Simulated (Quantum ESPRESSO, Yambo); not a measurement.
Related calculations, starting from SrTiO3 (Tausonite).

```xyz
5
Lattice="3.9053 0.0000 0.0000 0.0000 3.9053 0.0000 0.0000 0.0000 3.9053" Properties=species:S:1:pos:R:3 pbc="T T T"
Sr    1.9526    1.9526    1.9526
Ti    0.0000    0.0000    0.0000
O     1.9526    0.0000    0.0000
O     0.0000    1.9526    0.0000
O     0.0000    0.0000    1.9526
```

The cell and positions come from the Crystallography Open Database and are kept as given unless a step says otherwise.

G0W0 on PBE (4×4×4 mesh, Godby-Needs plasmon pole) with the bands raised and the other setting held. Program: Yambo 5.3.0.

| run | 1000 / bands | G0W0 gap (eV) |
| --- | --- | --- |
| 402 bands, screening to 163.3 eV | 2.488 | 3.424 |
| 293 bands, screening to 163.3 eV | 3.413 | 3.442 |
| 197 bands, screening to 163.3 eV | 5.076 | 3.462 |
| 67 bands, screening to 163.3 eV | 14.93 | 3.531 |
| 42 bands, screening to 163.3 eV | 23.81 | 3.607 |

Fit the values against 1000 / bands by a straight line and predict the withheld run, 116 bands, screening to 163.3 eV (1000 / bands = 8.621). How good is the prediction?

Least squares: the means are x = 9.942 and y = 3.493 eV; Σ(x − x̄)(y − ȳ) = 2.77 and Σ(x − x̄)² = 339, so the slope is 0.008171.

G0W0: 3.412 +0.00817 x eV, with an r.m.s. residual of 0.006 eV. It predicts 3.482 eV; the run gave 3.492 eV, a miss of +0.010 eV, 5 % of the range of the series. The prediction is good.

With all rows in place the slope between neighbours lies between +0.0062 and +0.0195, so the series is no line and its intercept is not to be trusted; the two rows nearest to it give 3.375 eV.

Bands and cutoff are coupled, so one setting never gives the basis limit.

Limits: not at the basis limit; no spin-orbit coupling; coarse k mesh.

Measured cost of this study's runs, whether or not they are used above (PBE, SrTiO3, 5 atoms, cutoff 76 Ry), all on 8 MPI ranks of Arm Neoverse V2, shared host:

| program | run | k-mesh | bands | wall time |
| --- | --- | --- | --- | --- |
| Quantum ESPRESSO's pw.x | SCF | 6×6×6 | – | 9.9 s |
| Quantum ESPRESSO's pw.x | states at fixed density | 4×4×4 | 402 | 63 s |

Each time is that of one step. Some steps read the files of earlier runs, which need not all be listed here.

[Paths, hosts, dates, memory and timing lines, banners, echoed tables and standing remarks are left out of the program output.]

[Logs are printed without paths, hosts, clocks, repeated set-up lines and the standing remarks that a program may print on its own settings, such as how far it seeks lower states.]

[Runs of the session that timed out or met a known fault of the program may be left out.]

[Hosts, paths, dates, database ids (printed as entryN), source tags and the programs' standing remarks are cut or masked in the printed files.]

[This study's Quantum ESPRESSO runs used version 7.5.]
